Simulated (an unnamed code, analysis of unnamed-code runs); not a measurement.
**Migration in BaSnF6 (R-3): V_F hop (2.7 Å), charge +1**

Wanted: path and barrier of a jump of F in BaSnF6 (R-3) at charge +1. The case: V_F hop (2.7 Å), in a cell of 64 host atoms with 1 F taken out.

Program: the unnamed code. Level of theory: plane-wave PAW DFT, PBEsol; nudged elastic band between two relaxed defect structures at fixed charge in a uniform background. Results are calculated unless marked as measured.

## 1. The structure

The cell holds 63 atoms: 8 Ba, 8 Sn and 47 F. Cell: a = 9.874 Å, b = 9.874 Å, c = 9.874 Å, α = 97.5°, β = 97.5°, γ = 97.5°. It derives from BaSnF6 (space group R-3). Nearest the centre at fractional (0.710, 0.606, 0.185): F51 at 1.33 Å, Sn50 at 1.47 Å, F55 at 2.36 Å, F52 at 2.57 Å, Ba49 at 2.58 Å, F39 at 2.64 Å, F40 at 3.20 Å, F54 at 3.21 Å. The cell carries charge +1.

The cell's shortest repeat is 9.9 Å.

## 2. Relaxation of the start point, charge +1

The ends come first: from an unrelaxed start the top is counted from too high an energy, and the barrier comes out too low. Small random displacements break the symmetry of the ideal sites, so that the defect can distort if it gains by it. The charge of +1 is set by the electron count, and a uniform background keeps the cell neutral.

File qp1.start/input.yaml:

```yaml
crystal:
  lattice:
    - [7.42103056, 4.28453396, 4.90544126]
    - [-7.42103056, 4.28453396, 4.90544126]
    - [0.0, -8.56906801, 4.90544117]
  atoms:
    - { symbol: Ba, position: [0.0, 0.0, 0.0] }
    - { symbol: Sn, position: [0.25, 0.25, 0.25] }
    - { symbol: F, position: [0.12931009, 0.08510927, 0.28427489] }
    - { symbol: F, position: [0.28427489, 0.12931009, 0.08510927] }
    - { symbol: F, position: [0.41489073, 0.21572511, 0.37068991] }
    - { symbol: F, position: [0.21572511, 0.37068991, 0.41489073] }
    - { symbol: F, position: [0.37068991, 0.41489073, 0.21572511] }
    - { symbol: F, position: [0.08510927, 0.28427489, 0.12931009] }
    - { symbol: Ba, position: [0.0, 0.0, 0.5] }
    - { symbol: Sn, position: [0.25, 0.25, 0.75] }
    - { symbol: F, position: [0.12931009, 0.08510927, 0.78427489] }
    - { symbol: F, position: [0.28427489, 0.12931009, 0.58510927] }
    - { symbol: F, position: [0.41489073, 0.21572511, 0.87068991] }
    - { symbol: F, position: [0.21572511, 0.37068991, 0.91489073] }
    - { symbol: F, position: [0.37068991, 0.41489073, 0.71572511] }
    - { symbol: F, position: [0.08510927, 0.28427489, 0.62931009] }
    - { symbol: Ba, position: [0.0, 0.5, 0.0] }
    - { symbol: Sn, position: [0.25, 0.75, 0.25] }
    - { symbol: F, position: [0.12931009, 0.58510927, 0.28427489] }
    - { symbol: F, position: [0.28427489, 0.62931009, 0.08510927] }
    - { symbol: F, position: [0.41489073, 0.71572511, 0.37068991] }
    - { symbol: F, position: [0.21572511, 0.87068991, 0.41489073] }
    - { symbol: F, position: [0.37068991, 0.91489073, 0.21572511] }
    - { symbol: F, position: [0.08510927, 0.78427489, 0.12931009] }
    - { symbol: Ba, position: [0.0, 0.5, 0.5] }
    - { symbol: Sn, position: [0.25, 0.75, 0.75] }
    - { symbol: F, position: [0.12931009, 0.58510927, 0.78427489] }
    - { symbol: F, position: [0.28427489, 0.62931009, 0.58510927] }
    - { symbol: F, position: [0.41489073, 0.71572511, 0.87068991] }
    - { symbol: F, position: [0.21572511, 0.87068991, 0.91489073] }
    - { symbol: F, position: [0.37068991, 0.91489073, 0.71572511] }
    - { symbol: F, position: [0.08510927, 0.78427489, 0.62931009] }
    - { symbol: Ba, position: [0.5, 0.0, 0.0] }
    - { symbol: Sn, position: [0.75, 0.25, 0.25] }
    - { symbol: F, position: [0.62931009, 0.08510927, 0.28427489] }
    - { symbol: F, position: [0.78427489, 0.12931009, 0.08510927] }
    - { symbol: F, position: [0.91489073, 0.21572511, 0.37068991] }
    - { symbol: F, position: [0.71572511, 0.37068991, 0.41489073] }
    - { symbol: F, position: [0.87068991, 0.41489073, 0.21572511] }
    - { symbol: F, position: [0.58510927, 0.28427489, 0.12931009] }
    - { symbol: Ba, position: [0.5, 0.0, 0.5] }
    - { symbol: Sn, position: [0.75, 0.25, 0.75] }
    - { symbol: F, position: [0.62931009, 0.08510927, 0.78427489] }
    - { symbol: F, position: [0.78427489, 0.12931009, 0.58510927] }
    - { symbol: F, position: [0.91489073, 0.21572511, 0.87068991] }
    - { symbol: F, position: [0.71572511, 0.37068991, 0.91489073] }
    - { symbol: F, position: [0.87068991, 0.41489073, 0.71572511] }
    - { symbol: F, position: [0.58510927, 0.28427489, 0.62931009] }
    - { symbol: Ba, position: [0.5, 0.5, 0.0] }
    - { symbol: Sn, position: [0.75, 0.75, 0.25] }
    - { symbol: F, position: [0.78427489, 0.62931009, 0.08510927] }
    - { symbol: F, position: [0.91489073, 0.71572511, 0.37068991] }
    - { symbol: F, position: [0.71572511, 0.87068991, 0.41489073] }
    - { symbol: F, position: [0.87068991, 0.91489073, 0.21572511] }
    - { symbol: F, position: [0.58510927, 0.78427489, 0.12931009] }
    - { symbol: Ba, position: [0.5, 0.5, 0.5] }
    - { symbol: Sn, position: [0.75, 0.75, 0.75] }
    - { symbol: F, position: [0.62931009, 0.58510927, 0.78427489] }
    - { symbol: F, position: [0.78427489, 0.62931009, 0.58510927] }
    - { symbol: F, position: [0.91489073, 0.71572511, 0.87068991] }
    - { symbol: F, position: [0.71572511, 0.87068991, 0.91489073] }
    - { symbol: F, position: [0.87068991, 0.91489073, 0.71572511] }
    - { symbol: F, position: [0.58510927, 0.78427489, 0.62931009] }
total_charge: 1
basis:
  ecutwfc: 420
  xc_grid: 2
hamiltonian:
  xc: pbesol
kpoints:
  mp_grid: { grid: [1, 1, 1], shift: [0.25, 0.25, 0.25] }
scf:
  occupations: { method: fixed }
  max_iter: 150
output:
  forces: true
relax:
  f_tol: 0.02
  max_steps: 70
  random_displacement: { amplitude: 0.03, seed: 8668 }
```

Started as:

```bash
dft run input.yaml --threads 8 --pin off --max-ram 26378MiB --backend cpu --events-out ev --progress --plain --runs-dir out
```

Numbers of over 12 decimals in the logs are rounded to 6 here.

The program printed:

```text
[... repeated set-up lines and file paths are left out, and long positions are rounded to six places ...]
The last accepted step is kept in <dir> (removed where the run ends without a failure and the disk answers)
Engine: dft, aarch64-unknown-linux-gnu
Pseudopotentials: kind: paw
Pseudopotential: Ba, paw, valence charge 10, recommended cutoff 420 eV (normal), Ba.paw
Pseudopotential: Sn, paw, valence charge 14, recommended cutoff 420 eV (normal), Sn.paw
Pseudopotential: F, paw, valence charge 7, recommended cutoff 420 eV (normal), F.paw
Functional definition: PBEsol
  exchange = pbesol_x
  correlation = pbesol_c
Crystal: 63 atoms, lattice volume = 935.830 Å³
Basis set: ecut = 420 eV, 18341 PW (Γ), exchange–correlation on 144×144×144 points (8 copies of the dense FFT grid, shifted against one another)
Bands: 323, of which v1, the nominal top of the filled ones, is band 260 counted from 1 (259 counted from 0)
Symmetry: 1 space group operations
k-points: 1
Non-local potential: Ba, projectors of the file, l = 0: 3, l = 1: 2, l = 2: 2, l = 3: 2
Non-local potential: Sn, projectors of the file, l = 0: 2, l = 1: 2, l = 2: 2, l = 3: 2
Non-local potential: F, projectors of the file, l = 0: 2, l = 1: 2, l = 2: 1
PAW form: soft (Blöchl's): semilocal exchange-correlation on the pseudo side does not see the compensation charge
PAW frozen core: Ba, regenerated for the run's functional, and the local potential with it (the file was generated under x = pbe(κ = 0.804, μ = 0.219515), c = pbe(β = 0.066725))
PAW frozen core: Sn, regenerated for the run's functional, and the local potential with it (the file was generated under x = pbe(κ = 0.804, μ = 0.219515), c = pbe(β = 0.066725))
PAW frozen core: F, regenerated for the run's functional, and the local potential with it (the file was generated under x = pbe(κ = 0.804, μ = 0.219515), c = pbe(β = 0.066725))
PAW one-centre angular grid: Ba, 194 points (default); XC on 64 Gauss nodes
PAW one-centre angular grid: Sn, 590 points (default); XC on 64 Gauss nodes
PAW one-centre angular grid: F, 110 points (default); XC on 64 Gauss nodes
Initial density: superposition of atomic densities (neutral atoms scaled as one to the charged cell's electrons: chi_scale 0, normalization atom), corrected by the library's trained network
Initial wavefunctions: pseudopotential atomic-orbital guess
Functional: x = pbesol(κ = 0.804, μ = 0.123457), c = pbesol(β = 0.046)
SCF iter   1: F=—  HF=-132188.160796 eV  |F-HF|=—  |Δ(HF+E_count)|=         —  Δρ=1.05e-2  dr2=1.40e0  ethr=1.77e-3  ⟨swp⟩=5.0  Hψ=1096  notcnv=0  defer=58
preconditioner: auto → Resta (q_TF=auto, 2.474 Å⁻¹)  ε∞=3.3  [insulator: Δε(μ)=3.451 eV  Ē_g=18.382 eV  n_scr=224 (ndim 8)  ℏωp=27.7 eV  f_vac=0.070  ε∞_Penn≈3.3]
SCF iter   2: F=—  HF=-132187.776086 eV  |F-HF|=—  |Δ(HF+E_count)|=   3.85e-1  Δρ=3.45e-3  dr2=3.34e-1  ethr=2.69e-4  ⟨swp⟩=3.0  Hψ=602  notcnv=0  defer=61
SCF iter   3: F=—  HF=-132187.677819 eV  |F-HF|=—  |Δ(HF+E_count)|=   9.83e-2  Δρ=2.07e-3  dr2=9.45e-2  ethr=6.43e-5  ⟨swp⟩=4.0  Hψ=734  notcnv=0  defer=61
SCF iter   4: F=—  HF=-132187.647522 eV  |F-HF|=—  |Δ(HF+E_count)|=   3.03e-2  Δρ=8.96e-4  dr2=7.78e-3  ethr=1.82e-5  ⟨swp⟩=4.0  Hψ=604  notcnv=0  defer=61
SCF iter   5: F=—  HF=-132187.648929 eV  |F-HF|=—  |Δ(HF+E_count)|=   1.41e-3  Δρ=5.77e-4  dr2=2.28e-3  ethr=1.50e-6  ⟨swp⟩=3.0  Hψ=657  notcnv=0  defer=61
SCF iter   6: F=—  HF=-132187.649066 eV  |F-HF|=—  |Δ(HF+E_count)|=   1.37e-4  Δρ=1.33e-4  dr2=1.56e-4  ethr=4.39e-7  ⟨swp⟩=2.0  Hψ=523  notcnv=0  defer=61
SCF iter   7: F=—  HF=-132187.649269 eV  |F-HF|=—  |Δ(HF+E_count)|=   2.03e-4  Δρ=4.41e-5  dr2=1.91e-5  ethr=2.99e-8  ⟨swp⟩=2.0  Hψ=522  notcnv=0  defer=61
SCF iter   8: F=-132187.649302 eV  HF=-132187.649303 eV  |F-HF|=1.49e-6  |Δ(HF+E_count)|=   3.39e-5  Δρ=3.75e-5  dr2=8.53e-6  ethr=1.92e-9  ⟨swp⟩=5.0  Hψ=1135  notcnv=0
SCF 1 converged in 8 iterations: F = -132187.649302 eV  dr2 = 8.53e-6
  greatest PAW one-centre occupation: 0.998 electrons in one spin orbital (limit 2), on the Sn atom at site 25 (counted from 0), in its partial waves of l = 2
relax step   1: F+E_penalty+E_count = -132187.64930192 eV  Δ(F+E_penalty+E_count) = +0.000e0 eV  max|allowed force component| = 2.449e0 eV/Å  Δτ_max = 0.0000 Å  (8 SCF iters, dr2 threshold 1.00e-5 eV, accepted)
[... the SCF cycles and remarks between the steps are left out from here to the last step ...]
relax step   2: F+E_penalty+E_count = -132188.61268322 eV  Δ(F+E_penalty+E_count) = -9.634e-1 eV  max|allowed force component| = 1.021e0 eV/Å  Δτ_max = 0.1950 Å  (7 SCF iters, dr2 threshold 1.00e-4 eV, accepted)
relax step   3: F+E_penalty+E_count = -132188.85986467 eV  Δ(F+E_penalty+E_count) = -2.472e-1 eV  max|allowed force component| = 4.835e-1 eV/Å  Δτ_max = 0.1056 Å  (6 SCF iters, dr2 threshold 6.52e-5 eV, accepted)
relax step   4: F+E_penalty+E_count = -132188.96541362 eV  Δ(F+E_penalty+E_count) = -1.055e-1 eV  max|allowed force component| = 8.859e-2 eV/Å  Δτ_max = 0.1324 Å  (6 SCF iters, dr2 threshold 4.07e-5 eV, accepted)
relax step   5: F+E_penalty+E_count = -132188.97618916 eV  Δ(F+E_penalty+E_count) = -1.078e-2 eV  max|allowed force component| = 4.604e-2 eV/Å  Δτ_max = 0.0447 Å  (7 SCF iters, dr2 threshold 4.91e-7 eV, accepted)
SCF iter   1: F=—  HF=-132188.982356 eV  |F-HF|=—  |Δ(HF+E_count)|=         —  Δρ=2.06e-3  dr2=1.46e-2  ethr=1.65e-5  ⟨swp⟩=6.0  Hψ=770  notcnv=0  defer=61
SCF iter   2: F=—  HF=-132188.977775 eV  |F-HF|=—  |Δ(HF+E_count)|=   4.58e-3  Δρ=9.09e-4  dr2=2.35e-3  ethr=2.82e-6  ⟨swp⟩=3.0  Hψ=602  notcnv=0  defer=61
SCF iter   3: F=—  HF=-132188.977350 eV  |F-HF|=—  |Δ(HF+E_count)|=   4.25e-4  Δρ=2.36e-4  dr2=2.64e-4  ethr=4.52e-7  ⟨swp⟩=2.0  Hψ=522  notcnv=0  defer=56
SCF iter   4: F=—  HF=-132188.977332 eV  |F-HF|=—  |Δ(HF+E_count)|=   1.73e-5  Δρ=8.27e-5  dr2=4.08e-5  ethr=5.07e-8  ⟨swp⟩=2.0  Hψ=520  notcnv=0  defer=55
SCF iter   5: F=—  HF=-132188.977760 eV  |F-HF|=—  |Δ(HF+E_count)|=   4.28e-4  Δρ=2.12e-5  dr2=5.21e-6  ethr=7.84e-9  ⟨swp⟩=2.0  Hψ=444  notcnv=0  defer=54
SCF iter   6: F=—  HF=-132188.977761 eV  |F-HF|=—  |Δ(HF+E_count)|=   1.08e-6  Δρ=9.18e-6  dr2=6.17e-7  ethr=1.00e-9  ⟨swp⟩=2.0  Hψ=519  notcnv=0  defer=54
SCF iter   7: F=—  HF=-132188.977761 eV  |F-HF|=—  |Δ(HF+E_count)|=   1.15e-7  Δρ=4.40e-6  dr2=1.37e-7  ethr=1.92e-11  ⟨swp⟩=5.0  Hψ=1247  notcnv=0
SCF iter   8: F=-132188.977762 eV  HF=-132188.977762 eV  |F-HF|=1.29e-8  |Δ(HF+E_count)|=   6.41e-8  Δρ=1.12e-6  dr2=1.28e-8  ethr=1.92e-11  ⟨swp⟩=4.0  Hψ=952  notcnv=0
SCF 6 converged in 8 iterations: F = -132188.977762 eV  dr2 = 1.28e-8
relax step   6: F+E_penalty+E_count = -132188.97776157 eV  Δ(F+E_penalty+E_count) = -1.572e-3 eV  max|allowed force component| = 1.155e-2 eV/Å  Δτ_max = 0.0194 Å  (8 SCF iters, accepted)
SCF converged after 8 iterations
Free energy (F): -132188.977762 eV
Harris-Foulkes:  -132188.977762 eV  (|F-HF|=1.29e-8)
Internal energy: -132188.977762 eV  (E = F + TS)
E sigma→0 (E₀):  -132188.977762 eV
Fermi energy:    3.270968 eV
--- Per-component energies (eV) ---
  E_band       = -2828.396907
  E_kinetic    = 12534.148201
  E_local      = -40190.872302  (includes V_loc(G=0)·N_el)
  E_nonlocal   = 3712.407547
  E_hartree    = 17041.702552
  E_xc         = -8025.676724
  E_vxc        = -6583.303761  (∫ρ·V_xc dr)
  E_paw        = -82846.962838  (= ΣΔE_a)
  E_vpaw       = -6384.275375  (= ΣTr[D̂ρ^β])
  E_aug_tail   = 0.095173  (compensation charges beyond the density's cutoff)
  E_ewald      = -34419.304356
  E_core_change = 5.484987  (= ΣΔE_core)
  E_smearing   = -0.000000  (= −TS)
  E_closure    = -0.000000  (closes the sum)
  E_deformation_potential = 14.298070  (in the stress; not in F)
  Σ components = -132188.977762   (vs F -132188.977762, Δ=0.00e0)
--- Forces (eV/Å), atoms counted from 1 ---
  atom   1  Ba     0.00283476    -0.00218428     0.00082734
  atom   2  Sn     0.00002736    -0.00220513     0.00372814
  [... 36 atoms left out ...]
  atom  39  F     -0.00245117     0.00191356    -0.00243045
  atom  40  F     -0.00157147     0.00364754    -0.00161570
  [... 5 atoms left out ...]
  atom  46  F     -0.00009284    -0.00372139     0.00224460
  [... 2 atoms left out ...]
  atom  49  Ba    -0.00102498    -0.00259143     0.00100493
  atom  50  Sn     0.00114526     0.00114519    -0.01116475
  atom  51  F     -0.00098854    -0.00333227     0.00316905
  atom  52  F      0.00115415     0.00606426    -0.00093492
  atom  53  F     -0.00625501     0.00032222     0.00347762
  atom  54  F     -0.00159714     0.00653276     0.00381147
  atom  55  F      0.00238918     0.00710423     0.00097803
  [... 8 atoms left out ...]
  max |Σ_I F_I| component: 1.97e-5 eV/Å
--- Relaxed structure (6 steps of the walk, 6 accepted, 0 SCFs on fresh bases) ---
  F+E_penalty+E_count = -132188.97776157 eV   max|allowed force component| = 1.155e-2 eV/Å
  atoms:
    - { symbol: Ba, position: [0.008183, 0.007785, -0.003126] }
    - { symbol: Sn, position: [0.255381, 0.253078, 0.252232] }
    [... 36 atoms left out ...]
    - { symbol: F, position: [0.875572, 0.413310, 0.212411] }
    - { symbol: F, position: [0.584181, 0.286285, 0.122645] }
    [... 5 atoms left out ...]
    - { symbol: F, position: [0.717457, 0.371279, 0.911370] }
    [... 2 atoms left out ...]
    - { symbol: Ba, position: [0.490739, 0.493700, -0.012399] }
    - { symbol: Sn, position: [0.762214, 0.770042, 0.239320] }
    - { symbol: F, position: [0.766234, 0.612334, 0.100789] }
    - { symbol: F, position: [0.908666, 0.714867, 0.362785] }
    - { symbol: F, position: [0.712768, 0.862645, 0.408444] }
    - { symbol: F, position: [0.878199, 0.932858, 0.210752] }
    - { symbol: F, position: [0.575299, 0.760189, 0.144745] }
    [... 8 atoms left out ...]
```

Wall time 47 s (8 threads of Arm Neoverse V1, shared host); peak memory 1.8 GiB; 5.9 min of CPU time.

The steps of the relaxation:

| step | energy less that of the first step (eV) | largest force component (eV/Å) |
| --- | --- | --- |
| 1 | 0.0000 | 2.4488 |
| 2 | -0.9634 | 1.0212 |
| 3 | -1.2106 | 0.4835 |
| 4 | -1.3161 | 0.0886 |
| 5 | -1.3269 | 0.0460 |
| 6 | -1.3285 | 0.0115 |

The atoms that moved most (Å, from the sites as typed, ahead of the random displacement, the mean shift of all atoms taken out):

| atom | dx | dy | dz | length |
| --- | --- | --- | --- | --- |
| F55 | 0.107 | -0.276 | -0.087 | 0.309 |
| F51 | -0.007 | -0.283 | -0.091 | 0.297 |
| F38 | -0.211 | 0.189 | -0.055 | 0.289 |
| Sn50 | -0.057 | 0.231 | 0.109 | 0.262 |
| F54 | -0.077 | 0.153 | 0.104 | 0.200 |
| F61 | 0.031 | -0.169 | -0.016 | 0.173 |
| Ba56 | -0.024 | -0.144 | 0.021 | 0.148 |
| Ba49 | -0.021 | 0.041 | -0.134 | 0.141 |

Neighbours of F51 at the end:

| atom | distance (Å) |
| --- | --- |
| Sn50 | 1.943 |
| F55 | 2.576 |
| F39 | 2.654 |
| F52 | 2.775 |
| F46 | 2.776 |
| Ba49 | 2.840 |
| F60 | 2.939 |
| Ba17 | 2.968 |

Numbers from this step:

```yaml
free_energy: -132188.9778 eV
r_m_s_move_of_the_farther_half_of_the_atoms: 0.05737 Å
largest_move_from_the_ideal_geometry_of_this_structure_a_common_shift_of_the_far_atoms_taken_out: 0.3063 Å
```

The relaxation gained 1.328 eV and ended with a largest force component of 0.012 eV/Å.

(Part 1 of 4 ends here.)

[Logs are printed without paths, hosts, clocks, repeated set-up lines and the standing remarks that a program may print on its own settings, such as how far it seeks lower states.]

[Hosts, paths, dates, database ids (printed as entryN), source tags and the programs' standing remarks are cut or masked in the printed files.]
